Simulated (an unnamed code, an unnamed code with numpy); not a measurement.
# MgS: pressure against V/V0, fitted and tested on a withheld row

System: MgS, 1 Mg and 1 S in the cell, space group F-43m. Cell as run: a = 4.005, b = 4.005, c = 4.005 Å, angles 60.0, 60.0, 60.0°, 2 atoms. From the study “MgS: band edges against volume”.

Method: DFT r2SCAN, scalar-relativistic, plane waves, PAW; PAW set soft_1 (unnamed code). Settings shared by all rows: cutoff 500 eV, 6×6×6 k-mesh. A parabola through the 5 volumes nearest rest with the conduction minimum at Γ gives dE_g/dlnV = -5.32 eV at V/V0 = 1, and the pressures give a bulk modulus of 60 GPa there, so the gap moves by 89 meV/GPa. Semilocal functionals usually give gaps that are too small, and light masses that are too light along with them. Without spin–orbit coupling the valence top is threefold; the coupling would split off one band and change the heavy-hole masses.

Symmetry fixes shape and sites; hole masses are thermal values and scatter by a few per cent.

The table, with one value held back:

| V/V0 | pressure (GPa) |
| --- | --- |
| 0.88 | ? |
| 0.91 | 6.81 |
| 0.94 | 4.19 |
| 0.96 | 2.64 |
| 0.98 | 1.25 |
| 1 | -0.01 |
| 1.02 | -1.14 |
| 1.04 | -2.17 |
| 1.06 | -3.11 |

Q: Fit the rows given and predict the pressure at V/V0 = 0.88.

**Law.** The bulk modulus is B = −dP/d ln V, and it changes with volume, so the pressure is fitted as a parabola in u = ln(V/0.98). In symbols, P = c0 + c1 u + c2 u², with pressure in GPa.

**Fit.** Least squares on 8 rows gives c0 = 1.2534, c1 = -65.3807 and c2 = 127.5.

| V/V0 | u | computed | fit | computed − fit |
| --- | --- | --- | --- | --- |
| 0.91 | -0.074108 | 6.81 | 6.799 | 0.011 |
| 0.94 | -0.041673 | 4.19 | 4.199 | -0.009 |
| 0.96 | -0.020619 | 2.64 | 2.656 | -0.016 |
| 0.98 | 0 | 1.25 | 1.253 | -0.003 |
| 1 | 0.020203 | -0.01 | -0.015 | 0.005 |
| 1.02 | 0.040005 | -1.14 | -1.158 | 0.018 |
| 1.04 | 0.059423 | -2.17 | -2.182 | 0.012 |
| 1.06 | 0.078472 | -3.11 | -3.092 | -0.018 |

At V = 0.98, where u = 0, the slope gives B = −dP/d ln V = 65.4 GPa. The fit crosses zero pressure at u = 0.0199, V = 0.9997.

**Prediction.** At V/V0 = 0.88, u = -0.10763, so the law predicts 9.767 GPa. The computed value is 9.88 GPa, 0.113 above the prediction (1.2 % of it). The row lies beyond the fitted rows, so this is an extrapolation. The miss is 8.9 times the rms residual of the fit, 0.013.

Wall times in the study that this comes from, which may hold more runs than are used here (unnamed code, r2SCAN, MgS, 2 atoms, k-mesh 6×6×6, cutoff 500 eV), all on 4 threads of Arm Neoverse V2, shared host:

| run | dense mesh | runs | wall time |
| --- | --- | --- | --- |
| SCF | – | 10 | 0.72 to 1.2 s each |
| cell relaxation | – | 2 | 1.9 s each |
| SCF, dense-mesh levels and bands, from a saved state | 12×12×12 | 4 | 2.2 to 2.6 s each |
| SCF and states at listed k-points, from a saved state | – | 9 | 2.8 to 3.7 s each |
| SCF, dense-mesh levels and bands, from a saved state | 14×14×14 | 5 | 2.4 to 2.6 s each |

Each time is that of one step. Some steps read the files of earlier runs, which need not all be listed here.

[Hosts, paths, dates, database ids (printed as entryN), source tags and the programs' standing remarks are cut or masked in the printed files.]
